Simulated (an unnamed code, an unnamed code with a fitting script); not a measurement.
**SiO2 (P3_221): volume and stiffness from LDA to RPA**

Wanted: volume and stiffness of SiO2 (P3_221), rung by rung, with cost.

Method: density functionals and EXX+RPA, plane waves, in the unnamed code.

## (1) The starting structure

Symmetry: P3_221, No. 154, trigonal system. The conventional cell has a = 4.916 Å, b = 4.916 Å, c = 5.408 Å, α = 90.00°, β = 90.00°, γ = 120.00°. Si has 4 O at 1.61 to 1.62 Å nearest. Nearest to O lie 2 Si at 1.61 to 1.62 Å. Farther neighbours and most contacts between anions are not listed.

Geometry: measured (diffraction), cell scaled evenly, ions relaxed with r2SCAN. The runs that relaxed it are not among those shown. The program's search for lower electronic states was switched off, so nothing shows that the state found is the lowest. The default PAW set here is soft_2. Its files were made with PBE; for other functionals the partial waves and projectors stay those of PBE.

## (2) Energy LDA

This step: DFT, LDA, plane waves, PAW.

Contents of input.yaml:

```yaml
crystal:
  lattice:
    - [4.91636, 0.0, 0.0]
    - [-2.45818, 4.2576926541, 0.0]
    - [0.0, 0.0, 5.4084]
  atoms:
    - { symbol: Si, position: [0.4685147912, 0.0, 0.6666666667] }
    - { symbol: Si, position: [0.0, 0.4685147912, 0.3333333333] }
    - { symbol: Si, position: [0.5314852088, 0.5314852088, 0.0] }
    - { symbol: O, position: [0.4127736009, 0.2696568873, 0.7839516623] }
    - { symbol: O, position: [0.7303431127, 0.1431167136, 0.450618329] }
    - { symbol: O, position: [0.8568832864, 0.5872263991, 0.1172849957] }
    - { symbol: O, position: [0.2696568873, 0.4127736009, 0.2160483377] }
    - { symbol: O, position: [0.1431167136, 0.7303431127, 0.549381671] }
    - { symbol: O, position: [0.5872263991, 0.8568832864, 0.8827150043] }
kpoints:
  mp_grid: { grid: [6, 6, 4] }
hamiltonian:
  xc: lda
scf:
  occupations: { method: fixed }
  n_extra_bands: 7
  lower_state_search: "off"
  convergence: { dr2_threshold: 1.0e-09 }
output:
  eigenvalues: true
basis:
  ecutwfc: 650
```

Command:

```sh
$ dft run input.yaml --threads 24 --pin off --max-ram 27648MiB --backend cpu --events-out ev --progress --plain --runs-dir out
```

Numbers of over 12 decimals in the logs are rounded to 6 here.

What it wrote:

```text
scf.n_extra_bands = 7 over 24 filled bands (N_el = 48.0): the run solves 31 bands
Engine: dft, aarch64-unknown-linux-gnu
Pseudopotentials: kind: paw
Pseudopotential: Si, paw, valence charge 4, recommended cutoff 420 eV (normal), Si.paw
Pseudopotential: O, paw, valence charge 6, recommended cutoff 420 eV (normal), O.paw
Functional definition: SPW92
  exchange = slater_x
  correlation = pw_c
Crystal: 9 atoms, lattice volume = 113.211 Å³
Basis set: ecut = 650 eV, 4217 PW (Γ)
Bands: 31, of which v1, the nominal top of the filled ones, is band 24 counted from 1 (23 counted from 0)
Symmetry: 6 space group operations
Space group: P3221 (ITA 154), of the structure as read, at distance tolerance 4.8e-5 Å
k-points: 24 of 144 (time reversal used)
Non-local potential: Si, projectors of the file, l = 0: 2, l = 1: 2, l = 2: 2
Non-local potential: O, projectors of the file, l = 0: 2, l = 1: 2, l = 2: 1
PAW form: soft (Blöchl's): semilocal exchange-correlation on the pseudo side does not see the compensation charge
PAW frozen core: Si, regenerated for the run's functional, and the local potential with it (the file was generated under x = pbe(κ = 0.804, μ = 0.219515), c = pbe(β = 0.066725))
PAW frozen core: O, regenerated for the run's functional, and the local potential with it (the file was generated under x = pbe(κ = 0.804, μ = 0.219515), c = pbe(β = 0.066725))
PAW one-centre angular grid: Si, 110 points (default); XC on 64 Gauss nodes
PAW one-centre angular grid: O, 110 points (default); XC on 64 Gauss nodes
Initial density: superposition of atomic densities (neutral atoms: chi_scale 0, normalization atom), corrected by the library's trained network
Initial wavefunctions: pseudopotential atomic-orbital guess
Functional: x = slater, c = lda
SCF iter   1: F=—  HF=-5168.258103 eV  |F-HF|=—  |Δ(HF+E_count)|=         —  Δρ=1.39e-2  dr2=1.95e-1  ethr=1.77e-3  ⟨swp⟩=5.0  Hψ=3455  notcnv=0  defer=99
preconditioner: auto → Resta (q_TF=auto, 2.365 Å⁻¹)  ε∞=3.3  [insulator: Δε(μ)=5.556 eV  Ē_g=16.094 eV  n_scr=22 (ndim 8)  ℏωp=24.2 eV  f_vac=0.111  ε∞_Penn≈3.3]
SCF iter   2: F=—  HF=-5168.202693 eV  |F-HF|=—  |Δ(HF+E_count)|=   5.54e-2  Δρ=3.92e-3  dr2=6.15e-3  ethr=4.06e-4  ⟨swp⟩=2.0  Hψ=1381  notcnv=0  defer=116
SCF iter   3: F=—  HF=-5168.200984 eV  |F-HF|=—  |Δ(HF+E_count)|=   1.71e-3  Δρ=1.83e-3  dr2=2.25e-3  ethr=1.28e-5  ⟨swp⟩=2.2  Hψ=1175  notcnv=0  defer=118
SCF iter   4: F=—  HF=-5168.200325 eV  |F-HF|=—  |Δ(HF+E_count)|=   6.59e-4  Δρ=1.64e-4  dr2=3.90e-5  ethr=4.68e-6  ⟨swp⟩=3.0  Hψ=1175  notcnv=0  defer=118
SCF iter   5: F=—  HF=-5168.200342 eV  |F-HF|=—  |Δ(HF+E_count)|=   1.66e-5  Δρ=2.41e-5  dr2=6.44e-7  ethr=8.13e-8  ⟨swp⟩=2.1  Hψ=1272  notcnv=0  defer=83
SCF iter   6: F=—  HF=-5168.200376 eV  |F-HF|=—  |Δ(HF+E_count)|=   3.37e-5  Δρ=4.74e-6  dr2=2.31e-8  ethr=1.34e-9  ⟨swp⟩=3.0  Hψ=1323  notcnv=0  defer=55
SCF iter   7: F=-5168.200376 eV  HF=-5168.200376 eV  |F-HF|=8.11e-10  |Δ(HF+E_count)|=   2.66e-8  Δρ=8.48e-7  dr2=9.21e-10  ethr=2.08e-12  ⟨swp⟩=11.8  Hψ=3322  notcnv=0
SCF 1 converged in 7 iterations: F = -5168.200376 eV  dr2 = 9.21e-10
[...]
SCF converged after 7 iterations
Free energy (F): -5168.200376 eV
Harris-Foulkes:  -5168.200376 eV  (|F-HF|=8.11e-10)
Internal energy: -5168.200376 eV  (E = F + TS)
E sigma→0 (E₀):  -5168.200376 eV
Fermi energy:    2.196316 eV
--- Per-component energies (eV) ---
  E_band       = -218.612125
  E_kinetic    = 1199.318161
  E_local      = -2942.870538  (includes V_loc(G=0)·N_el)
  E_nonlocal   = 377.331049
  E_hartree    = 1045.246943
  E_xc         = -601.898328
  E_vxc        = -704.326208  (∫ρ·V_xc dr)
  E_paw        = -2349.202671  (= ΣΔE_a)
  E_vpaw       = -238.561212  (= ΣTr[D̂ρ^β])
  E_aug_tail   = 0.002811  (compensation charges beyond the density's cutoff)
  E_ewald      = -1896.962323
  E_core_change = 0.834521  (= ΣΔE_core)
  E_smearing   = -0.000000  (= −TS)
  E_closure    = -0.000000  (closes the sum)
  Σ components = -5168.200376   (vs F -5168.200376, Δ=0.00e0)
--- Band table (eV; the first three rows and the last of 24) ---
[... rows of the band table ...]
```

Elapsed: 0.74 s, on 24 threads of Arm Neoverse V2, shared host; peak memory 0.96 GiB.

In the SCF lines HF is the Harris–Foulkes energy and dr2 the Hartree energy of the density residual, in eV; the loop may stop once dr2 is under the threshold and the program's other checks hold. Hψ counts applications of the Hamiltonian.

Total energy -5168.2004 eV.

## (3) Energy r2SCAN

The meta-GGA depends on the orbitals through the kinetic-energy density, which usually opens the gap somewhat.

This step: DFT, r2SCAN, plane waves, PAW.

input.yaml, as its differences from that of step 2:

```diff
@@ -18,3 +18,3 @@
 hamiltonian:
-  xc: lda
+  xc: r2scan
 scf:
```

What it wrote:

```text
[...]
Crystal: 9 atoms, lattice volume = 113.211 Å³
Basis set: ecut = 650 eV, 4217 PW (Γ), exchange–correlation on 180×180×180 points (64 copies of the dense FFT grid, shifted against one another)
Bands: 31, of which v1, the nominal top of the filled ones, is band 24 counted from 1 (23 counted from 0)
Symmetry: 6 space group operations
[...]
k-points: 24 of 144 (time reversal used)
[...]
SCF iter   1: F=-5340.292390 eV  HF=-5340.067676 eV  |F-HF|=2.25e-1  |Δ(HF+E_count)|=         —  Δρ=7.30e-3  dr2=5.59e-2  dr2_τ=7.79e-1  ethr=1.77e-3  ⟨swp⟩=5.0  Hψ=3545  notcnv=0  defer=102
[...]
SCF iter   8: F=-5340.316162 eV  HF=-5340.316162 eV  |F-HF|=1.44e-10  |Δ(HF+E_count)|=   6.60e-9  Δρ=3.65e-7  dr2=1.35e-10  dr2_τ=2.11e-11  ethr=2.08e-12  ⟨swp⟩=11.0  Hψ=4059  notcnv=0
SCF 1 converged in 8 iterations: F = -5340.316162 eV  dr2 = 1.35e-10
[...]
SCF converged after 8 iterations
Free energy (F): -5340.316162 eV
[...]
Internal energy: -5340.316162 eV  (E = F + TS)
E sigma→0 (E₀):  -5340.316162 eV
Fermi energy:    2.071947 eV
[...]
--- Band table (eV; the first three rows and the last of 24) ---
[... rows of the band table ...]
```

It took 1.5 s on 24 threads; peak memory 1.4 GiB.

Total energy -5340.3162 eV.

## (4) Energy r2SCAN+rVV10

This step: DFT, r2SCAN with rVV10, plane waves, PAW.

input.yaml, as its differences from that of step 3:

```diff
@@ -19,2 +19,3 @@
   xc: r2scan
+  dispersion: rvv10
 scf:
```

What it wrote:

```text
[...]
Crystal: 9 atoms, lattice volume = 113.211 Å³
Basis set: ecut = 650 eV, 4217 PW (Γ), exchange–correlation on 192×192×216 points (64 copies of the dense FFT grid, shifted against one another)
Bands: 31, of which v1, the nominal top of the filled ones, is band 24 counted from 1 (23 counted from 0)
Symmetry: 6 space group operations
[...]
k-points: 24 of 144 (time reversal used)
[...]
SCF 1 converged in 8 iterations: F = -5337.122922 eV  dr2 = 2.85e-10
[...]
SCF converged after 8 iterations
Free energy (F): -5337.122922 eV
[...]
Internal energy: -5337.122922 eV  (E = F + TS)
E sigma→0 (E₀):  -5337.122922 eV
Fermi energy:    2.064787 eV
[...]
--- Band table (eV; the first three rows and the last of 24) ---
[... rows of the band table ...]
```

The job ended after 2.2 s (24 threads; peak memory 1.5 GiB; 45 s of CPU time).

Total energy -5337.1229 eV.

## (5) Energy r2SCAN-D4

This step: DFT, r2SCAN with D4 dispersion, plane waves, PAW.

input.yaml, as its differences from that of step 4:

```diff
@@ -19,3 +19,3 @@
   xc: r2scan
-  dispersion: rvv10
+  dispersion: d4
 scf:
```

What it wrote:

```text
[...]
Crystal: 9 atoms, lattice volume = 113.211 Å³
Basis set: ecut = 650 eV, 4217 PW (Γ), exchange–correlation on 180×180×180 points (64 copies of the dense FFT grid, shifted against one another)
Bands: 31, of which v1, the nominal top of the filled ones, is band 24 counted from 1 (23 counted from 0)
Symmetry: 6 space group operations
[...]
k-points: 24 of 144 (time reversal used)
[...]
SCF iter   1: F=-5340.932140 eV  HF=-5340.707426 eV  |F-HF|=2.25e-1  |Δ(HF+E_count)|=         —  Δρ=7.30e-3  dr2=5.59e-2  dr2_τ=7.79e-1  ethr=1.77e-3  ⟨swp⟩=5.0  Hψ=3545  notcnv=0  defer=102
[...]
SCF iter   8: F=-5340.955912 eV  HF=-5340.955912 eV  |F-HF|=1.44e-10  |Δ(HF+E_count)|=   6.60e-9  Δρ=3.65e-7  dr2=1.35e-10  dr2_τ=2.11e-11  ethr=2.08e-12  ⟨swp⟩=11.0  Hψ=4059  notcnv=0
SCF 1 converged in 8 iterations: F = -5340.955912 eV  dr2 = 1.35e-10
[...]
SCF converged after 8 iterations
Free energy (F): -5340.955912 eV
[...]
Internal energy: -5340.955912 eV  (E = F + TS)
E sigma→0 (E₀):  -5340.955912 eV
Fermi energy:    2.071947 eV
[...]
--- Band table (eV; the first three rows and the last of 24) ---
[... rows of the band table ...]
```

Run time: 1.5 s. Hardware: 24 threads; peak memory 1.4 GiB; 29 s of CPU time.

Total energy -5340.9559 eV.

## (6) Energy HSE06

The screened hybrid is the usual rung above semilocal functionals: a quarter of exact exchange, cut off beyond a few ångström.

This step: DFT, HSE06, plane waves, PAW.

input.yaml, as its differences from that of step 5:

```diff
@@ -16,6 +16,5 @@
 kpoints:
-  mp_grid: { grid: [6, 6, 4] }
+  mp_grid: { grid: [3, 3, 3] }
 hamiltonian:
-  xc: r2scan
-  dispersion: d4
+  xc: hse06
 scf:
```

What it wrote:

```text
[...]
davidson cushion auto → on  (no smearing: the cushion is to keep the highest requested band from converging to the state above it; pin scf.eigensolver.cushion to override)
Crystal: 9 atoms, lattice volume = 113.211 Å³
Basis set: ecut = 650 eV, 4217 PW (Γ)
Bands: 31, of which v1, the nominal top of the filled ones, is band 24 counted from 1 (23 counted from 0)
Symmetry: 6 space group operations
[...]
k-points: 7 of 27 (time reversal used)
[...]
Stability not checked: this state was not tested for a lower state beside it, because the functional holds exact exchange (a hybrid, or Hartree-Fock), whose exchange loop this test does not read (fock_operator; see scf.lower_state_search)
Free energy (F): -5323.281774 eV
Frozen-core exchange: fock
[...]
Internal energy: -5323.281774 eV  (E = F + TS)
E sigma→0 (E₀):  -5323.281774 eV
Fermi energy:    1.197375 eV
[...]
--- Band table (eV; the first three rows and the last of 7) ---
[... rows of the band table ...]
```

The job ended after 4.9 s (24 threads; peak memory 2.2 GiB; 84 s of CPU time).

Total energy -5323.2818 eV.

## (7) Energy HSE06-D3(BJ)

This step: DFT, HSE06 with D3(BJ) dispersion, plane waves, PAW.

input.yaml, as its differences from that of step 6:

```diff
@@ -19,2 +19,3 @@
   xc: hse06
+  dispersion: d3bj
 scf:
```

What it wrote:

```text
[...]
Crystal: 9 atoms, lattice volume = 113.211 Å³
Basis set: ecut = 650 eV, 4217 PW (Γ)
Bands: 31, of which v1, the nominal top of the filled ones, is band 24 counted from 1 (23 counted from 0)
Symmetry: 6 space group operations
[...]
k-points: 7 of 27 (time reversal used)
[...]
SCF iter   1: F=—  HF=-5323.534218 eV  |F-HF|=—  |Δ(HF+E_count)|=         —  Δρ=1.42e-3  dr2=8.28e-4  ethr=1.77e-3  ⟨swp⟩=8.4  Hψ=1205  notcnv=0
[...]
SCF iter   4: F=-5324.634868 eV  HF=-5324.634868 eV  |F-HF|=6.00e-11  |Δ(HF+E_count)|=   1.03e-8  Δρ=4.27e-7  dr2=8.40e-10  ethr=1.69e-11  ⟨swp⟩=3.0  Hψ=532  notcnv=0
SCF 3 converged in 4 iterations: F = -5324.634868 eV  dr2 = 8.40e-10
[...]
Free energy (F): -5324.634868 eV
Frozen-core exchange: fock
[...]
Internal energy: -5324.634868 eV  (E = F + TS)
E sigma→0 (E₀):  -5324.634868 eV
Fermi energy:    1.197375 eV
[...]
--- Band table (eV; the first three rows and the last of 7) ---
[... rows of the band table ...]
```

It took 5 s on 24 threads; peak memory 2.2 GiB; 85 s of CPU time.

Total energy -5324.6349 eV.

## (8) Energy RPA

The RPA correlation energy is summed at several response cutoffs, since it converges slowly from above.

This step: EXX+RPA on LDA, plane waves, norm-conserving pseudopotentials.

input.yaml, as its differences from that of step 7:

```diff
@@ -18,7 +18,6 @@
 hamiltonian:
-  xc: hse06
-  dispersion: d3bj
+  xc: lda
+  pseudopotentials: { kind: nc, xc_functional: pbe }
 scf:
   occupations: { method: fixed }
-  n_extra_bands: 7
   lower_state_search: "off"
@@ -26,4 +25,8 @@
 output:
-  eigenvalues: true
+  rpa_energy:
+    ecut_chi_ladder: [156, 182, 208, 234, 260]
+    long_wavelength: optical_limit
+    n_empty_bands: 381
 basis:
-  ecutwfc: 650
+  ecutwfc: 1240.0
+  xc_grid: 3
```

What it wrote:

```text
[...]
Crystal: 9 atoms, lattice volume = 113.211 Å³
Basis set: ecut = 1240 eV, 11197 PW (Γ), exchange–correlation on 180×180×192 points (27 copies of the dense FFT grid, shifted against one another)
Bands: 33, of which v1, the nominal top of the filled ones, is band 24 counted from 1 (23 counted from 0)
Symmetry: 6 space group operations
[...]
k-points: 7 of 27 (time reversal used)
[...]
SCF iter   1: F=—  HF=-3131.891348 eV  |F-HF|=—  |Δ(HF+E_count)|=         —  Δρ=1.22e-1  dr2=1.46e1  ethr=3.10e-3  ⟨swp⟩=5.0  Hψ=1182  notcnv=0  defer=34
[...]
SCF iter   9: F=-3127.260111 eV  HF=-3127.260111 eV  |F-HF|=2.64e-11  |Δ(HF+E_count)|=   1.88e-9  Δρ=2.79e-7  dr2=7.94e-11  ethr=2.08e-12  ⟨swp⟩=15.3  Hψ=1325  notcnv=0
SCF 1 converged in 9 iterations: F = -3127.260111 eV  dr2 = 7.94e-11
NSCF: frozen V_eff on 7 k-points
EXX+RPA screening: q 1/7 (q-point 3)
EXX+RPA screening: q 2/7 (q-point 4)
EXX+RPA screening: q 3/7 (q-point 5)
EXX+RPA screening: q 4/7 (q-point 7)
EXX+RPA screening: q 5/7 (q-point 2)
EXX+RPA screening: q 6/7
EXX+RPA screening: q 7/7 (q-point 1)
[...]
SCF converged after 9 iterations
Free energy (F): -3127.260111 eV
[...]
Internal energy: -3127.260111 eV  (E = F + TS)
E sigma→0 (E₀):  -3127.260111 eV
Fermi energy:    2.290978 eV
[...]
--- Band table (eV; the first three rows and the last of 7) ---
[... rows of the band table ...]
--- EXX+RPA: 3×3×3 mesh (7 irreducible q, 97/189 k–q pairs), 405 bands' worth read of 410 solved (the sum completed by the states above those read; Γ's head and wings end at those read), 24 occupied, 12 frequency nodes, the response taken to reach 1017.7 eV, pair-density box ratio 4, q→0 included in E_x (Coulomb truncated on the Wigner–Seitz cell) and E_c (k·p head, wings) ---
  smallest occupied→empty transition 5.597e0 eV, smallest direct gap 5.916e0 eV
  indirect gap at most 5.597e0 eV, over 7 k-points of the mesh
  bands read: the sum over 405 bands ends inside a degenerate multiplet in 1 slot, whose members it reads at an even weight; the widest, k=0: bands 405 to 406 (counted from 1) at 1/2 each
  E_x                     =      -635.738438 eV
  E_xc[n_v+n_c], E_xc[n_v] =      -893.364535, -678.471594 eV (parent functional, the pass's orbitals; any nonlocal part keeps n_c)
  E_c ladder  E_cut^χ (eV)   ⟨N_G⟩      E_cut^sphere (eV)      E_c (eV)
                  156.00      498.6            155.52        -61.618718
                  182.00      630.2            181.81        -65.064107
                  208.00      771.0            207.97        -67.717542
                  234.00      921.5            234.23        -69.802331
                  260.00     1077.4            259.94        -71.429159
  E_c(E_cut→∞)            =       -79.672728 ± 0.349412 eV  (E_cut^-3/2 fit over 5 rungs)
  S(q), 6 of 6 wave vectors   |q| (1/Å)       S_0(q)   S_0 (bands read)   S_RPA(q)   (top rung; structure_factors; the frequency nodes sum S_0 to within 3.3e-6)
    ( 0.0000,  0.0000,  0.3333)    0.38725     0.024433           0.024195   0.015199
    ( 0.0000,  0.3333,  0.0000)    0.49191     0.038564           0.038178   0.024172
    ( 0.0000,  0.3333,  0.3333)    0.62605     0.060602           0.059970   0.038433
    ( 0.0000,  0.3333, -0.3333)    0.62605     0.060668           0.060036   0.038574
    ( 0.3333,  0.3333,  0.0000)    0.85201     0.105833           0.104632   0.069242
    ( 0.3333,  0.3333,  0.3333)    0.93589     0.124396           0.122934   0.082158
  core–valence xc dropped  : E_EXX =     -2869.634014 eV   E_EXX+RPA =     -2949.306742 eV
  core–valence xc semilocal: E_EXX =     -3084.526955 eV   E_EXX+RPA =     -3164.199683 eV
```

Elapsed: 2.6 min, on 24 threads; peak memory 8.7 GiB; 56 min of CPU time.

This step gave:

```yaml
exact_exchange_energy: -635.7384 eV
rpa_correlation_energy: -79.6727 eV
```

Extrapolated from these cutoffs, the correlation energy is -8.85 eV per atom (fit error 0.04); such a limit moves with the range of cutoffs.

RPA ladder, by row:

```tsv
response cutoff (eV)	mean plane waves	sphere-equivalent cutoff (eV)	correlation energy (eV)
156	498.6	155.5	-61.62
182	630.2	181.8	-65.06
208	771	208	-67.72
234	921.5	234.2	-69.8
260	1077	259.9	-71.43
```

[end of part 1 of 2]

[Paths, hosts, dates, memory and timing lines, banners, echoed tables and standing remarks are left out of the program output.]

[Logs are printed without paths, hosts, clocks, repeated set-up lines and the standing remarks that a program may print on its own settings, such as how far it seeks lower states.]

[Runs of the session that timed out or met a known fault of the program may be left out.]

[Hosts, paths, dates, database ids (printed as entryN), source tags and the programs' standing remarks are cut or masked in the printed files.]
